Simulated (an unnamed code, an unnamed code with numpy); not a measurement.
# YN: band edges against volume, part 3 of 3

How do the gap and the masses of YN follow its volume? The cell was relaxed beforehand at this level; its volume lies 1.2 % over that of the starting entry.

unnamed code; DFT r2SCAN, scalar-relativistic, plane waves, PAW; PAW set soft_1.

So far, gap on the ground-state mesh (eV): step 2 (tight relaxation) 0.579; step 10 (band edges, V/V0 = 0.96) 0.506; step 12 (band edges, V/V0 = 1.04) 0.640; step 14 (band edges, V/V0 = 0.94) 0.466; step 16 (band edges, V/V0 = 1.06) 0.667.

## 18. Band edges, V/V0 = 0.91

input.yaml reads:

```yaml
crystal:
  lattice:
    - [0.0, 2.3720677372, 2.3720677372]
    - [2.3720677372, 0.0, 2.3720677372]
    - [2.3720677372, 2.3720677372, 0.0]
  atoms:
    - { symbol: "Y", position: [0.0, 0.0, 0.0] }
    - { symbol: "N", position: [0.5, 0.5, 0.5] }
kpoints:
  mp_grid: { grid: [10, 10, 10] }
hamiltonian:
  xc: r2scan
  pseudopotentials: { kind: paw, paw: { folder: soft_1 } }
scf:
  occupations: { method: gaussian, width: 0.01 }
  n_extra_bands: 8
output:
  eigenvalues: true
  eigenstates:
    kpoints:
      - [0.0, 0.5, 0.5]
      - [0.0, 0.50302021, 0.50302021]
      - [0.00302021, 0.5, 0.50302021]
      - [0.00302021, 0.50302021, 0.5]
      - [0.002135611, 0.502135611, 0.504271223]
      - [-0.002135611, 0.502135611, 0.5]
      - [0.002135611, 0.504271223, 0.502135611]
      - [-0.002135611, 0.5, 0.502135611]
      [... 98 more points cut here ...]
basis:
  ecutwfc: 600.0
checkpoint:
  read: start.run
  write: ck
  compress: false
  write_wavefunctions: false
  write_every: 100000
```

Run with:

```bash
> dft run input.yaml --threads 4 --pin off --max-ram 9216MiB --backend cpu --events-out ev --progress --plain --runs-dir out
```

Numbers of over 12 decimals in the logs are rounded to 6 here.

The log of the run:

```text
[...]
Crystal: 2 atoms, lattice volume = 26.694 Å³
Basis set: ecut = 600 eV, 893 PW (Γ), exchange–correlation on 108×108×108 points (64 copies of the dense FFT grid, shifted against one another)
Bands: 16, of which v1, the nominal top of the filled ones, is band 8 counted from 1 (7 counted from 0)
Symmetry: 48 space group operations
[...]
k-points: 47 of 1000
[...]
--- Band table (eV; the first three rows and the last of 47) ---
  k-point 0: bands = [... 4 lower, -0.6799, 13.2001, 13.2001, 13.2001, 16.8924, 16.8924, 16.8924, 18.9749, ... 4 higher]
  k-point 1: bands = [... 4 lower, -0.4503, 12.5781, 12.8139, 12.8139, 16.9954, 17.1697, 17.1697, 19.5395, ... 4 higher]
  k-point 2: bands = [... 4 lower, 0.1159, 11.3170, 12.0290, 12.0290, 17.2916, 17.9115, 17.9115, 20.7846, ... 4 higher]
  k-point 46: bands = [... 4 lower, 0.2352, 10.9989, 11.7560, 11.8289, 16.7643, 19.0412, 21.8673, 22.3661, ... 4 higher]
[key lines of the parts left out:]
SCF converged after 2 iterations
Free energy (F): -4248.352004 eV
Fermi energy:    13.399315 eV
```

It took 1.5 s on 4 threads of Intel Xeon Platinum 8488C (Sapphire Rapids), shared host; peak memory 0.41 GiB; 4.8 s of CPU time.

Principal masses from central differences at 0.008 and 0.03 1/Å; none where several bands meet, where no mass tensor could be fitted or where the gap at the point is too small for a parabola. Band extrema:

| band | point | k1 | k2 | k3 | valleys in the zone | degeneracy | E - E_VBM (eV) | direct gap there (eV) | m1 (m_e) | m2 (m_e) | m3 (m_e) | DOS mass of one valley (m_e) | conductivity mass (m_e) | non-parabolicity (1/eV) |
| --- | --- | --- | --- | --- | --- | --- | --- | --- | --- | --- | --- | --- | --- | --- |
| conduction | X | 0 | 0.5 | 0.5 | 3 | 1 | 0.3985 | 0.703 | 0.111 | 0.111 | 1.23 | 0.248 | 0.16 | 1.1 |
| valence | Γ | 0 | 0 | 0 | 1 | 3 | 0 | 3.692 | - | - | - | - | - | - |

The gap is 0.399 eV, -180 meV against the first member of the series.

## 19. Cell, V/V0 = 0.88

The cell differs from the one that the last finished run ended in (a 3.355 → 3.317 Å, b 3.355 → 3.317 Å, c 3.355 → 3.317 Å).

input.yaml, the sections that differ from step 18:

```yaml
crystal:
  lattice:
    - [0.0, 2.3457092473, 2.3457092473]
    - [2.3457092473, 0.0, 2.3457092473]
    - [2.3457092473, 2.3457092473, 0.0]
  atoms:
    - { symbol: "Y", position: [0.0, 0.0, 0.0] }
    - { symbol: "N", position: [0.5, 0.5, 0.5] }
scf:
  occupations: { method: gaussian, width: 0.02 }
output:
  forces: true
  stress: true
  eigenvalues: true
# kpoints, hamiltonian, basis: as in step 18
# checkpoint: removed
```

The log of the run:

```text
[...]
Crystal: 2 atoms, lattice volume = 25.814 Å³
Basis set: ecut = 600 eV, 869 PW (Γ), exchange–correlation on 108×108×108 points (64 copies of the dense FFT grid, shifted against one another)
Bands: 12, of which v1, the nominal top of the filled ones, is band 8 counted from 1 (7 counted from 0)
Symmetry: 48 space group operations
[...]
k-points: 47 of 1000
[...]
--- Band table (eV; the first three rows and the last of 47) ---
  k-point 0: bands = [... 4 lower, -0.2380, 13.7152, 13.7152, 13.7152, 17.4517, 17.4517, 17.4517, 19.8143]
  k-point 1: bands = [... 4 lower, 0.0166, 13.0859, 13.3103, 13.3103, 17.5603, 17.7396, 17.7396, 20.4156]
  k-point 2: bands = [... 4 lower, 0.6353, 11.8014, 12.4909, 12.4909, 17.8746, 18.5105, 18.5105, 21.6644]
  k-point 46: bands = [... 4 lower, 0.7089, 11.4502, 12.3364, 12.3753, 17.3245, 19.6831, 22.7248, 23.1778]
[key lines of the parts left out:]
SCF converged after 8 iterations
Free energy (F): -4248.221616 eV
Fermi energy:    13.876965 eV
P = ⅓ Tr σ = 28.2602 GPa (282.602 kbar)
```

It took 1.1 s on 4 threads; peak memory 0.44 GiB; 3.4 s of CPU time.

The pressure is 28.26 GPa.

The run ends at a pressure of 28.26 GPa.

## 20. Band edges, V/V0 = 0.88

input.yaml, the sections that differ from step 19:

```yaml
scf:
  occupations: { method: gaussian, width: 0.01 }
  n_extra_bands: 8
output:
  eigenvalues: true
  eigenstates:
    kpoints:
      - [0.0, 0.5, 0.5]
      - [0.0, 0.50298665, 0.50298665]
      - [0.00298665, 0.5, 0.50298665]
      - [0.00298665, 0.50298665, 0.5]
      - [0.00211188, 0.50211188, 0.504223761]
      - [-0.00211188, 0.50211188, 0.5]
      - [0.00211188, 0.504223761, 0.50211188]
      - [-0.00211188, 0.5, 0.50211188]
      [... 151 more points cut here ...]
checkpoint:
  read: start.run
  write: ck
  compress: false
  write_wavefunctions: false
  write_every: 100000
# crystal, kpoints, hamiltonian, basis: as in step 19
```

The log of the run:

```text
[...]
Crystal: 2 atoms, lattice volume = 25.814 Å³
Basis set: ecut = 600 eV, 869 PW (Γ), exchange–correlation on 108×108×108 points (64 copies of the dense FFT grid, shifted against one another)
Bands: 16, of which v1, the nominal top of the filled ones, is band 8 counted from 1 (7 counted from 0)
Symmetry: 48 space group operations
[...]
k-points: 47 of 1000
[...]
--- Band table (eV; the first three rows and the last of 47) ---
  k-point 0: bands = [... 4 lower, -0.2378, 13.7155, 13.7155, 13.7155, 17.4516, 17.4516, 17.4516, 19.8143, ... 4 higher]
  k-point 1: bands = [... 4 lower, 0.0168, 13.0861, 13.3105, 13.3105, 17.5603, 17.7396, 17.7396, 20.4157, ... 4 higher]
  k-point 2: bands = [... 4 lower, 0.6356, 11.8016, 12.4912, 12.4912, 17.8746, 18.5104, 18.5104, 21.6645, ... 4 higher]
  k-point 46: bands = [... 4 lower, 0.7092, 11.4504, 12.3366, 12.3754, 17.3246, 19.6831, 22.7248, 23.1777, ... 4 higher]
[key lines of the parts left out:]
SCF converged after 2 iterations
Free energy (F): -4248.221616 eV
Fermi energy:    13.877091 eV
```

Wall time 1.5 s (4 threads); peak memory 0.42 GiB.

Principal masses from central differences at 0.008 and 0.03 1/Å; none where several bands meet, where no mass tensor could be fitted or where the gap at the point is too small for a parabola. Band extrema:

| band | point | k1 | k2 | k3 | valleys in the zone | degeneracy | E - E_VBM (eV) | direct gap there (eV) | m1 (m_e) | m2 (m_e) | m3 (m_e) | DOS mass of one valley (m_e) | conductivity mass (m_e) | non-parabolicity (1/eV) |
| --- | --- | --- | --- | --- | --- | --- | --- | --- | --- | --- | --- | --- | --- | --- |
| conduction | X | 0 | 0.5 | 0.5 | 3 | 1 | 0.3231 | 0.5837 | 0.0955 | 0.0955 | 1.21 | 0.223 | 0.138 | 1.3 |
| valence | Γ | 0 | 0 | 0 | 1 | 3 | 0 | 3.736 | - | - | - | - | - | - |
| valence | X | 0 | -0.5 | -0.5 | 3 | 2 | -0.2605 | 0.5837 | - | - | - | - | - | - |

The gap is 0.323 eV, -256 meV against the first member of the series.

## 21. The series

This step: DFT r2SCAN, scalar-relativistic, plane waves, PAW; PAW set soft_1 (unnamed code with numpy post-processing).

Volume imposed; symmetry fixes shape and sites; hole masses are thermal values and scatter by a few per cent. Series, by row:

| V/V0 | strain of the first free axis | strain of the second free axis | pressure (GPa) | volume (Å³/atom) | gap (eV) | VBM | CBM | electron conductivity mass (m_e) | hole conductivity mass (m_e) |
| --- | --- | --- | --- | --- | --- | --- | --- | --- | --- |
| 0.88 | - | - | 28.26 | 12.91 | 0.3231 | Γ | X | 0.138 | 0.48 |
| 0.91 | - | - | 19.45 | 13.35 | 0.3985 | Γ | X | 0.16 | 0.492 |
| 0.94 | - | - | 11.93 | 13.79 | 0.4657 | Γ | X | 0.178 | 0.504 |
| 0.96 | - | - | 7.53 | 14.08 | 0.5063 | Γ | X | 0.189 | 0.511 |
| 0.98 | - | - | 3.57 | 14.37 | 0.5438 | Γ | X | 0.199 | 0.519 |
| 1 | - | - | 0 | 14.67 | 0.5786 | Γ | X | 0.208 | 0.526 |
| 1.02 | - | - | -3.22 | 14.96 | 0.6106 | Γ | X | 0.217 | 0.536 |
| 1.04 | - | - | -6.12 | 15.25 | 0.6402 | Γ | X | 0.225 | 0.542 |
| 1.06 | - | - | -8.74 | 15.55 | 0.6675 | Γ | X | 0.232 | 0.549 |

## 22. What came out

* V/V0 = 0.88: gap 0.323 eV, electron conductivity mass 0.138 mₑ, pressure 28.3 GPa
* V/V0 = 0.91: gap 0.399 eV, electron conductivity mass 0.16 mₑ, pressure 19.4 GPa
* V/V0 = 0.94: gap 0.466 eV, electron conductivity mass 0.178 mₑ, pressure 11.9 GPa
* V/V0 = 0.96: gap 0.506 eV, electron conductivity mass 0.189 mₑ, pressure 7.5 GPa
* V/V0 = 0.98: gap 0.544 eV, electron conductivity mass 0.199 mₑ, pressure 3.6 GPa
* V/V0 = 1: gap 0.579 eV, electron conductivity mass 0.208 mₑ, pressure 0.0 GPa
* V/V0 = 1.02: gap 0.611 eV, electron conductivity mass 0.217 mₑ, pressure -3.2 GPa
* V/V0 = 1.04: gap 0.640 eV, electron conductivity mass 0.225 mₑ, pressure -6.1 GPa
* V/V0 = 1.06: gap 0.667 eV, electron conductivity mass 0.232 mₑ, pressure -8.7 GPa

A parabola through the 5 volumes nearest rest with the conduction minimum at X gives dE_g/dlnV = 1.67 eV at V/V0 = 1, and the pressures give a bulk modulus of 170 GPa there, so the gap moves by -10 meV/GPa. The structure type is kept, and no dislocations or phase changes relieve the strain. Masses in the series are curvatures where the edge is a single band and thermal averages where it is degenerate or crowded, so they are not all alike in kind. Semilocal functionals usually give gaps that are too small, and light masses that are too light along with them. Spin–orbit coupling is left out, which can shift and split bands of the heavier elements. The PAW files were made for PBE, whichever functional acts on the valence electrons.

[Launcher and loader lines and one remark on files are left out of these logs.]

[Logs are printed without paths, hosts, clocks, repeated set-up lines and the standing remarks that a program may print on its own settings, such as how far it seeks lower states.]

[Hosts, paths, dates, database ids (printed as entryN), source tags and the programs' standing remarks are cut or masked in the printed files.]
